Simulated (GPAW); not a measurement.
# YBrO (P4/nmm): the Y L₃ absorption edge

Aim: the near-edge shape at the Y L₃ edge of YBrO (P4/nmm), and what the core hole does to it.

Program: GPAW 26.7.0. Level of theory: X-ray absorption from dipole matrix elements to empty bands, plane-wave PAW LDA. Results are calculated unless marked as measured.

### 1. The structure

It takes space group P4/nmm (No. 129, tetragonal). The conventional cell has a = 3.841 Å, b = 3.841 Å, c = 8.643 Å, α = 90.00°, β = 90.00°, γ = 90.00°. Nearest to Y lie 4 O at 2.23 Å and 5 Br at 3.18 to 3.90 Å and 8 Y at 3.53 to 3.84 Å. Nearest to Br lie 5 Y at 3.18 to 3.90 Å. Nearest to O lie 4 Y at 2.23 Å. Farther neighbours and most contacts between anions are not listed.

Coordinates:

```xyz
6
Lattice="3.8409 0.0000 0.0000 0.0000 3.8409 0.0000 0.0000 0.0000 8.6432" Properties=species:S:1:pos:R:3 pbc="T T T"
Y     1.9204    0.0000    7.5180
Y     0.0000    1.9204    1.1252
Br    1.9204    0.0000    2.7764
Br    0.0000    1.9204    5.8668
O     1.9204    1.9204    0.0000
O     0.0000    0.0000    0.0000
```

### 2. The field without a hole

The ground state comes first: it tells whether the system has a gap, which decides how the excited electron is treated.

scf.py

```python
import numpy as np
from ase import Atoms
from ase.parallel import parprint, paropen
from gpaw import GPAW, PW, FermiDirac, Mixer, MixerDif, setup_paths
from gpaw.test import gen
setup_paths.insert(0, '.')
gen('Y', name='nch2p', xcname='LDA', corehole=(2, 1, 0), write_xml=True)
from gpaw.mpi import world
world.barrier()

atoms = Atoms('Y2Br2O2',
    cell=[[3.84086706, 0, 0],
     [0, 3.84086706, 0],
     [0, 0, 8.64318404]],
    scaled_positions=[[0.5, 0, 0.86981375],
     [0, 0.5, 0.13018625],
     [0.5, 0, 0.32122277],
     [0, 0.5, 0.67877723],
     [0.5, 0.5, 0],
     [0, 0, 0]],
    pbc=True)
atoms.calc = calc = GPAW(legacy_gpaw=True, mode=PW(500, force_complex_dtype=True), xc='LDA', setups={0: 'nch2p'},
    kpts={'size': (7, 7, 3), 'gamma': True}, occupations=FermiDirac(0.05),
    charge=0, mixer=Mixer(0.1, 5, 50), maxiter=150,
    convergence={'density': 0.0001, 'eigenstates': 1e-6}, txt='scf.txt')
energy = atoms.get_potential_energy() + calc.get_reference_energy()
ef = calc.get_fermi_level()
out = dict(energy=energy, fermi=ef, forces=atoms.get_forces().tolist())
parprint(f'all-electron energy {energy:.4f} eV, Fermi level {ef:.4f} eV')
ev = np.array([[calc.get_eigenvalues(k, s) for k in range(len(calc.get_ibz_k_points()))] for s in range(calc.get_number_of_spins())])
out['homo'], out['lumo'], out['counts'] = ev[ev < ef].max(), ev[ev > ef].min(), sorted(set((ev < ef).sum((0, 2)).tolist()))
out['filled'] = (ev[:, 0] < ef).sum(1).tolist()
import json
with paropen('out.json', 'w') as f:
    json.dump(out, f)
```

Launch:

```sh
$ OMP_NUM_THREADS=1 mpirun -n 4 gpaw python scf.py
```

Numbers of over 12 decimals in the logs are rounded to 6 here.

Log:

```text
Input parameters:
  convergence: {density: 0.0001,
                eigenstates: 1e-06}
  kpts: {gamma: True,
         size: (7, 7, 3)}
  maxiter: 150
  mixer: {backend: pulay,
          beta: 0.1,
          method: separate,
          nmaxold: 5,
          weight: 50}
  mode: {ecut: 500.0,
         force_complex_dtype: True,
         name: pw}
  occupations: {fixmagmom: False,
                name: fermi-dirac,
                width: 0.05}
  setups: {0: nch2p}

Initialize ...

[... PAW data sets ...]

Reference energy: -329656.677760  # eV

Spin-paired calculation

[... convergence settings ...]
Symmetries present (total): 4
  [... symmetry matrices ...]

147 k-points: 7 x 7 x 3 Monkhorst-Pack grid
32 k-points in the irreducible part of the Brillouin zone
       k-points in crystal coordinates                weights
   0:     0.00000000    0.00000000    0.00000000          1/147
   1:     0.00000000    0.00000000    0.33333333          2/147
   2:     0.00000000    0.14285714    0.00000000          2/147
   3:     0.00000000    0.14285714    0.33333333          4/147
   4:     0.00000000    0.28571429    0.00000000          2/147
   5:     0.00000000    0.28571429    0.33333333          4/147
   6:     0.00000000    0.42857143    0.00000000          2/147
   7:     0.00000000    0.42857143    0.33333333          4/147
   8:     0.14285714    0.00000000    0.00000000          2/147
   9:     0.14285714    0.00000000    0.33333333          4/147
          ...
  31:     0.42857143    0.42857143    0.33333333          8/147

Wave functions: Plane wave expansion
  Cutoff energy: 500.000 eV
  Number of coefficients (min, max): 3211, 3254
  Pulay-stress correction: 0.000000 eV/Ang^3 (de/decut=0.000000)
  Using FFTW library
  Wavefunction extrapolation:
    Improved wavefunction reuse through dual PAW basis

Occupation numbers: Fermi-Dirac:
  width: 0.0500  # eV

Eigensolver
   Davidson(niter=2)

Densities:
  Coarse grid: 20*20*45 grid
  Fine grid: 40*40*90 grid
  Total Charge: 0.000000

Density mixing:
  Method: separate
  Backend: pulay
  Linear mixing parameter: 0.1
  old densities: 5
  Width of damping distribution: 1.1
  Damping of long wavelength oscillations: 50

[... Hamiltonian set-up ...]
Number of atoms: 6
Number of atomic orbitals: 42
Number of bands in calculation: 33
Number of valence electrons: 48
Bands to converge: occupied

... initialized

Initializing position-dependent things.

Density initialized from atomic densities
Creating initial wave functions:
  33 bands from LCAO basis set

Positions:
   0 Y      1.920434    0.000000    7.517960    ( 0.0000,  0.0000,  0.0000)
   1 Y      0.000000    1.920434    1.125224    ( 0.0000,  0.0000,  0.0000)
   2 Br     1.920434    0.000000    2.776388    ( 0.0000,  0.0000,  0.0000)
   3 Br     0.000000    1.920434    5.866797    ( 0.0000,  0.0000,  0.0000)
   4 O      1.920434    1.920434    0.000000    ( 0.0000,  0.0000,  0.0000)
   5 O      0.000000    0.000000    0.000000    ( 0.0000,  0.0000,  0.0000)

Unit cell:
           periodic     x           y           z      points  spacing
  1. axis:    yes    3.840867    0.000000    0.000000    20     0.1920
  2. axis:    yes    0.000000    3.840867    0.000000    20     0.1920
  3. axis:    yes    0.000000    0.000000    8.643184    45     0.1921

  Lengths:   3.840867   3.840867   8.643184
  Angles:   90.000000  90.000000  90.000000

Effective grid spacing dv^(1/3) = 0.1921

iter:   1   -49.051823
iter:   2   -46.296140   -0.86  -1.06
iter:   3   -44.147483   -0.43  -1.16
iter:   4   -44.352692   -1.74  -1.40
iter:   5   -44.067200   -1.66  -1.50
iter:   6   -44.143084   -1.08  -1.82
iter:   7   -44.113564   -1.30  -1.97
iter:   8   -44.057243   -1.63  -2.02
iter:   9   -44.013812   -2.51  -2.20
iter:  10   -44.014241   -3.42  -3.15
iter:  11   -44.014095c  -4.84  -3.27
iter:  12   -44.014085c  -6.02c -3.41
iter:  13   -44.014082c  -5.74  -3.50
iter:  14   -44.014083c  -5.95  -3.92
iter:  15   -44.014080c  -5.89  -3.98
iter:  16   -44.014078c  -6.88c -4.29c

Converged after 16 iterations.

Dipole moment: (-0.000000, -0.000000, 0.000000) |e|*Ang

Energy contributions relative to reference atoms: (reference = -329656.677760)

Kinetic:        +24.527817
Potential:      -27.900242
External:        +0.000000
XC:             -40.104833
Entropy (-ST):   -0.000000
Local:           -0.536820
SIC:             +0.000000
--------------------------
Free energy:    -44.014078
Extrapolated:   -44.014078

Showing only first 2 kpts
 Kpt  Band  Eigenvalues  Occupancy
  0    22      3.09216    2.00000
  0    23      3.17863    2.00000
  0    24      7.45441    0.00000
  0    25      7.45605    0.00000

  1    22      2.99504    2.00000
  1    23      2.99504    2.00000
  1    24      7.51319    0.00000
  1    25      7.74118    0.00000

Fermi level: 5.28141

Gap: 4.276 eV
Transition (v -> c):
  (s=0, k=0, n=23, [0.00, 0.00, 0.00]) -> (s=0, k=0, n=24, [0.00, 0.00, 0.00])
No difference between direct/indirect transitions

Forces in eV/Ang:
  0 Y     0.00000    0.00000    0.53961
  1 Y     0.00000    0.00000   -0.53961
  2 Br    0.00000    0.00000   -0.20139
  3 Br    0.00000    0.00000    0.20139
  4 O     0.00000    0.00000    0.00004
  5 O     0.00000    0.00000   -0.00004
Scalar-relativistic atomic LDA calculation for Y (Yttrium, Z=39)
Core hole in 2p state (2p occupation: 6.0)
750 radial gridpoints.
|------------------------------------------------|
|------------------------------------------------|
[... the atom generator's iteration count ...]

Energy contributions:
-------------------------
Kinetic:    +3468.645094
XC:          -105.479064
Potential:  -6743.658531
-------------------------
Total:      -3380.492502

state      eigenvalue         ekin         rmax
-----------------------------------------------
1s^2.0 :  -618.543443   785.386613        0.025
2s^2.0 :   -84.799187   156.853497        0.141
2p^6.0 :   -75.594584   151.889632        0.113
3s^2.0 :   -13.512336    39.809453        0.422
3p^6.0 :   -10.520490    36.681922        0.416
3d^10.0:    -5.564517    31.548104        0.361
4s^2.0 :    -1.763072     8.054635        1.128
4p^6.0 :    -1.027192     6.241997        1.244
4d^1.0 :    -0.097195     2.169838        1.804
5s^2.0 :    -0.155371     0.952255        3.320
5p^0.0 :    -0.054980     0.500247        4.410
-----------------------------------------------
(units: Bohr and Hartree)

Generating PAW setup
Kinetic energy of the core from tauc = 3468.026130082391
Cutoffs:
rc(s)=2.510
rc(p)=2.490
rc(d)=2.430
rc(vbar)=2.450
rc(comp)=2.410
rc(nct)=2.510

Kinetic energy of the core states: 3411.009492
Charge: 0.0
Core electrons: 28.0
Valence electrons: 11.0
Pseudo-core charge: 0.003786
Shape function alpha=1.722
Pseudo-electron charge 7.472037
state    eigenvalue         norm
--------------------------------
4s(2) :    -1.763072     0.685202
5s(2) :    -0.155371     0.971849
4p(6) :    -1.027192     0.548140
5p(0) :    -0.054980     0.976393
4d(1) :    -0.097195     0.865310
*d    :     0.902805
--------------------------------

Diagonalizing with gridspacing h=0.050

state   all-electron     PAW
-------------------------------
4s:      -1.763072    -1.763529
4p:      -1.027192    -1.027856
4d:      -0.097195    -0.097523
*f:                    0.059866
-------------------------------
all-electron energy -329700.6918 eV, Fermi level 5.2814 eV
```

The job ended after 20 s (4 MPI ranks of Arm Neoverse V1, shared host; peak memory 0.22 GiB).

The mesh shows a gap of 4.28 eV, so the hole is first treated in a charged cell, without the excited electron.

### 3. Spectrum without a core hole, Y atom 1

This cheap baseline ignores the attraction of the hole: it shows the absorber's empty states as they are in the ground state. The data set with a hole of occupation 0 only carries the core orbital.

The absorber has 4 O at 2.23 Å (4-fold, site symmetry 4mm).

xas.py

```python
import numpy as np
from ase import Atoms
from ase.parallel import parprint, paropen
from gpaw import GPAW, PW, FermiDirac, Mixer, MixerDif, setup_paths
from gpaw.test import gen
setup_paths.insert(0, '.')
gen('Y', name='nch2p', xcname='LDA', corehole=(2, 1, 0), write_xml=True)
from gpaw.mpi import world
world.barrier()

atoms = Atoms('Y2Br2O2',
    cell=[[3.84086706, 0, 0],
     [0, 3.84086706, 0],
     [0, 0, 8.64318404]],
    scaled_positions=[[0.5, 0, 0.86981375],
     [0, 0.5, 0.13018625],
     [0.5, 0, 0.32122277],
     [0, 0.5, 0.67877723],
     [0.5, 0.5, 0],
     [0, 0, 0]],
    pbc=True)
atoms.calc = calc = GPAW(legacy_gpaw=True, mode=PW(500, force_complex_dtype=True), xc='LDA', setups={0: 'nch2p'},
    kpts={'size': (7, 7, 3), 'gamma': True}, occupations=FermiDirac(0.02),
    charge=0, mixer=Mixer(0.1, 5, 50), maxiter=150,
    convergence={'density': 0.0001, 'eigenstates': 1e-6}, txt='scf.txt')
energy = atoms.get_potential_energy() + calc.get_reference_energy()
ef = calc.get_fermi_level()
out = dict(energy=energy, fermi=ef, forces=atoms.get_forces().tolist())
parprint(f'all-electron energy {energy:.4f} eV, Fermi level {ef:.4f} eV')
ev = np.array([[calc.get_eigenvalues(k, s) for k in range(len(calc.get_ibz_k_points()))] for s in range(calc.get_number_of_spins())])
out['homo'], out['lumo'], out['counts'] = ev[ev < ef].max(), ev[ev > ef].min(), sorted(set((ev < ef).sum((0, 2)).tolist()))
out['filled'] = (ev[:, 0] < ef).sum(1).tolist()

from ase.units import Ha
from gpaw.xas import dipole_matrix_elements
nb = int(calc.get_number_of_electrons() / 2) + 89
top, nb = nb, nb + 8 + nb // 12
nscf = calc.fixed_density(kpts={'size': (3, 3, 2), 'gamma': True}, nbands=nb,
    convergence={'bands': top, 'eigenstates': 1e-5}, maxiter=60, txt='nscf.txt')
cell = atoms.cell.array
ops = [cell.T @ U.T @ np.linalg.inv(cell.T) for U in nscf.wfs.kd.symmetry.op_scc]
filled = [24]  # bands filled in the ground state, by spin
E = np.arange(-25, 34, 0.1)
fwhm = np.interp(E, [4, 25], [1.5, 3.5])
Y, X, zero, highest = 0, 0, 1e9, 1e9
for spin in range(nscf.get_number_of_spins()):
    wfs = nscf.wfs
    A = dipole_matrix_elements(wfs.setups[0])
    eps = np.zeros((wfs.kd.nibzkpts, nb))
    d = np.zeros((3, A.shape[1], wfs.kd.nibzkpts, nb), complex)
    for kpt in wfs.kpt_u:
        if kpt.s == spin and 0 in kpt.P_ani:
            eps[kpt.k] = kpt.eps_n * Ha
            d[:, :, kpt.k] = (kpt.weight * wfs.nspins / 2) ** 0.5 * np.inner(A, kpt.P_ani[0])
    world.sum(eps)
    world.sum(d)
    T = np.einsum('amkn,bmkn->abkn', d, d.conj()).real
    T = sum(np.einsum('ai,ijkn,bj->abkn', R, T, R) for R in ops) / len(ops)
    empty = np.ones_like(eps, bool) & (np.arange(nb) >= filled[spin])
    zero, highest = min(zero, eps[empty].min()), min(highest, eps[:, top - 1].min())
    lines = [(eps, T, empty)] if spin == 0 else lines + [(eps, T, empty)]
for eps, T, empty in lines:
    f = np.einsum('aakn->akn', T).reshape(3, -1)
    x = eps.ravel() - zero
    w = np.interp(x, E, fwhm) / 2.35482
    g = np.exp(-0.5 * ((E[:, None] - x) / w) ** 2) / (w * (2 * np.pi) ** 0.5)
    Y = Y + (f * empty.ravel()) @ g.T
    X = X + (f * ~empty.ravel()) @ g.T
out.update(E=E.round(2).tolist(), xas=Y.tolist(), xes=X.tolist(), zero=zero, valid=highest - zero, nk=len(eps), nb=nb)
for i in range(0, len(E), 10):
    parprint(f'{E[i]:7.2f}', *(f'{v:10.3e}' for v in Y[:, i]))
import json
with paropen('out.json', 'w') as f:
    json.dump(out, f)
```

Launch:

```sh
$ OMP_NUM_THREADS=1 mpirun -n 4 gpaw python xas.py
```

Log:

```text
Input parameters:
  convergence: {density: 0.0001,
                eigenstates: 1e-06}
  kpts: {gamma: True,
         size: (7, 7, 3)}
  maxiter: 150
  mixer: {backend: pulay,
          beta: 0.1,
          method: separate,
          nmaxold: 5,
          weight: 50}
  mode: {ecut: 500.0,
         force_complex_dtype: True,
         name: pw}
  occupations: {fixmagmom: False,
                name: fermi-dirac,
[...]
*d    :     0.902805
--------------------------------

Diagonalizing with gridspacing h=0.050

state   all-electron     PAW
-------------------------------
4s:      -1.763072    -1.763529
4p:      -1.027192    -1.027856
4d:      -0.097195    -0.097523
*f:                    0.059866
-------------------------------
all-electron energy -329700.6918 eV, Fermi level 5.2814 eV
[...]
32.00  1.342e-05  1.342e-05  1.313e-05
  33.00  1.484e-05  1.484e-05  1.413e-05
[key lines of the parts left out:]
Converged after 16 iterations.
Dipole moment: (-0.000000, -0.000000, 0.000000) |e|*Ang
Free energy:    -44.014078
Fermi level: 5.28141
```

Wall time 33 s (4 MPI ranks); peak memory 0.29 GiB.

The Y L₃ spectrum, Y atom 1, no core hole (energy from the lowest empty level; intensity scaled to a mean of 1 over the first 20 eV; polarised curves are means over the symmetry-equivalent atoms):

```tsv
E (eV)	isotropic	ε ⊥ c	ε ∥ c
-2.0	0.00	0.00	0.00
-1.5	0.01	0.01	0.02
-1.0	0.07	0.05	0.10
-0.5	0.28	0.22	0.40
0.0	0.74	0.61	1.02
0.5	1.39	1.21	1.75
1.0	2.01	1.92	2.18
1.5	2.48	2.59	2.27
2.0	2.90	3.09	2.51
2.5	3.11	3.18	2.97
3.0	2.97	2.91	3.08
3.5	2.56	2.54	2.61
4.0	2.04	2.12	1.88
4.5	1.41	1.54	1.16
5.0	0.84	0.94	0.64
5.5	0.53	0.58	0.42
6.0	0.45	0.48	0.39
6.5	0.51	0.52	0.47
7.0	0.62	0.63	0.60
7.5	0.72	0.72	0.72
8.0	0.79	0.77	0.82
8.5	0.84	0.80	0.93
9.0	0.88	0.81	1.02
9.5	0.85	0.78	1.00
10.0	0.78	0.72	0.88
10.5	0.69	0.67	0.72
11.0	0.61	0.62	0.59
11.5	0.55	0.57	0.52
12.0	0.48	0.49	0.46
12.5	0.42	0.41	0.43
13.0	0.37	0.34	0.41
13.5	0.36	0.33	0.43
14.0	0.41	0.37	0.49
14.5	0.50	0.47	0.57
15.0	0.60	0.59	0.64
15.5	0.68	0.68	0.67
16.0	0.71	0.74	0.65
16.5	0.69	0.73	0.60
17.0	0.64	0.69	0.54
17.5	0.60	0.64	0.51
18.0	0.57	0.60	0.50
18.5	0.55	0.58	0.51
19.0	0.55	0.56	0.52
19.5	0.54	0.54	0.53
20.0	0.52	0.51	0.53
20.5	0.49	0.48	0.50
21.0	0.45	0.44	0.46
21.5	0.41	0.40	0.42
22.0	0.37	0.36	0.39
22.5	0.36	0.35	0.37
23.0	0.36	0.35	0.39
23.5	0.39	0.37	0.42
24.0	0.42	0.40	0.46
24.5	0.46	0.44	0.50
25.0	0.49	0.46	0.53
25.5	0.50	0.48	0.54
26.0	0.51	0.49	0.55
26.5	0.51	0.50	0.54
27.0	0.51	0.50	0.52
27.5	0.51	0.51	0.51
28.0	0.52	0.52	0.51
28.5	0.52	0.53	0.51
29.0	0.53	0.54	0.52
29.5	0.54	0.54	0.53
30.0	0.54	0.55	0.53
30.5	0.55	0.55	0.54
31.0	0.55	0.55	0.55
31.5	0.56	0.57	0.56
32.0	0.58	0.59	0.57
```

Main maxima below 30 eV (height): 2.6 eV (3.12), 9.0 eV (0.88) and 16.0 eV (0.71). At an L edge the dipole rule selects empty d (and weakly s) states on the absorber, and the strong line at the onset measures the empty part of its d band.

The same matrix elements for filled bands give the Y L₃ emission of Y atom 1 (ground-state approximation; energy from the lowest empty level, largest value 1):

```tsv
E (eV)	emission
-24.00	0.00
-23.25	0.00
-22.50	0.00
-21.75	0.00
-21.00	0.01
-20.25	0.04
-19.50	0.07
-18.75	0.04
-18.00	0.01
-17.25	0.00
-16.50	0.00
-15.75	0.00
-15.00	0.00
-14.25	0.00
-13.50	0.00
-12.75	0.00
-12.00	0.00
-11.25	0.00
-10.50	0.00
-9.75	0.00
-9.00	0.05
-8.25	0.31
-7.50	0.79
-6.75	1.00
-6.00	0.81
-5.25	0.54
-4.50	0.27
-3.75	0.06
-3.00	0.00
-2.25	0.00
-1.50	0.00
-0.75	0.00
0.00	0.00
0.75	0.00
1.50	0.00
2.25	0.00
3.00	0.00
```

Emission maxima: -19.4 eV (0.07) and -6.8 eV (1.00).

### 4. Reference energy of the supercell

The photon energy needs a difference of total energies, so the cell and mesh of the coming hole run are first run without a hole.

scf.py: that of step 2 with these lines changed.

```diff
@@ -10,15 +10,33 @@
 
-atoms = Atoms('Y2Br2O2',
-    cell=[[3.84086706, 0, 0],
-     [0, 3.84086706, 0],
-     [0, 0, 8.64318404]],
-    scaled_positions=[[0.5, 0, 0.86981375],
-     [0, 0.5, 0.13018625],
-     [0.5, 0, 0.32122277],
-     [0, 0.5, 0.67877723],
-     [0.5, 0.5, 0],
-     [0, 0, 0]],
+atoms = Atoms('Y8Br8O8',
+    cell=[[0, 7.68173412, 0],
+     [-7.68173412, 0, 0],
+     [3.84086706, 3.84086706, 8.64318404]],
+    scaled_positions=[[0.56509312, 0.18490687, 0.86981375],
+     [0.56509312, 0.68490688, 0.86981375],
+     [0.06509313, 0.18490687, 0.86981375],
+     [0.06509313, 0.68490688, 0.86981375],
+     [0.18490687, 0.06509313, 0.13018625],
+     [0.18490687, 0.56509312, 0.13018625],
+     [0.68490688, 0.06509313, 0.13018625],
+     [0.68490688, 0.56509312, 0.13018625],
+     [0.83938862, 0.91061138, 0.32122277],
+     [0.83938862, 0.41061138, 0.32122277],
+     [0.33938862, 0.91061138, 0.32122277],
+     [0.33938862, 0.41061138, 0.32122277],
+     [0.91061138, 0.33938862, 0.67877723],
+     [0.91061138, 0.83938861, 0.67877723],
+     [0.41061138, 0.33938862, 0.67877723],
+     [0.41061138, 0.83938861, 0.67877723],
+     [0.25, 0.75, 0],
+     [0.25, 0.25, 0],
+     [0.75, 0.75, 0],
+     [0.75, 0.25, 0],
+     [0, 0, 0],
+     [0, 0.5, 0],
+     [0.5, 0, 0],
+     [0.5, 0.5, 0]],
     pbc=True)
 atoms.calc = calc = GPAW(legacy_gpaw=True, mode=PW(500, force_complex_dtype=True), xc='LDA', setups={0: 'nch2p'},
-    kpts={'size': (7, 7, 3), 'gamma': True}, occupations=FermiDirac(0.05),
+    kpts={'size': (2, 2, 2), 'gamma': True}, occupations=FermiDirac(0.02),
     charge=0, mixer=Mixer(0.1, 5, 50), maxiter=150,
```

Launch:

```sh
$ OMP_NUM_THREADS=1 mpirun -n 4 gpaw python scf.py
```

Log:

```text
Input parameters:
  convergence: {density: 0.0001,
                eigenstates: 1e-06}
  kpts: {gamma: True,
         size: (2, 2, 2)}
  maxiter: 150
  mixer: {backend: pulay,
          beta: 0.1,
          method: separate,
          nmaxold: 5,
          weight: 50}
  mode: {ecut: 500.0,
         force_complex_dtype: True,
         name: pw}
  occupations: {fixmagmom: False,
                name: fermi-dirac,
[...]
<dir> UserWarning: Initial realspace grid (40,40,54) inconsistent with symmetries.
  warnings.warn(
<dir> UserWarning: Initial realspace grid (40,40,54) inconsistent with symmetries.
  warnings.warn(
<dir> UserWarning: Using symmetrized grid: (54,40,54).

  warnings.warn('Using symmetrized grid: ({},{},{}).\n'.format(*N_c))
<dir> UserWarning: Using symmetrized grid: (54,40,54).

  warnings.warn('Using symmetrized grid: ({},{},{}).\n'.format(*N_c))
all-electron energy -1318802.7093 eV, Fermi level 5.3058 eV
[key lines of the parts left out:]
Converged after 18 iterations.
Dipole moment: (7.905669, -7.905670, 0.000002) |e|*Ang
Free energy:   -175.998234
Fermi level: 5.30578
```

Elapsed: 2.3 min, on 4 MPI ranks; peak memory 0.42 GiB; 9.2 min of CPU time.

Reference energy: -1318802.709 eV with the cores included.

(Continued in part 2 of 2.)

[Banner, clock and machine lines of the logs are left out without a mark of their own.]

[Logs are printed without paths, hosts, clocks, repeated set-up lines and the standing remarks that a program may print on its own settings, such as how far it seeks lower states.]

[Hosts, paths, dates, database ids (printed as entryN), source tags and the programs' standing remarks are cut or masked in the printed files.]

[Lists of maxima count a maximum above −3 eV only where it reaches 4 % of the highest in the window and stands out from its surroundings by 2 % of it (1.5 % where it reaches 55 %); shoulders and weaker maxima are passed over, and of the rest the first, up to two pre-edge ones and the few strongest are named.]
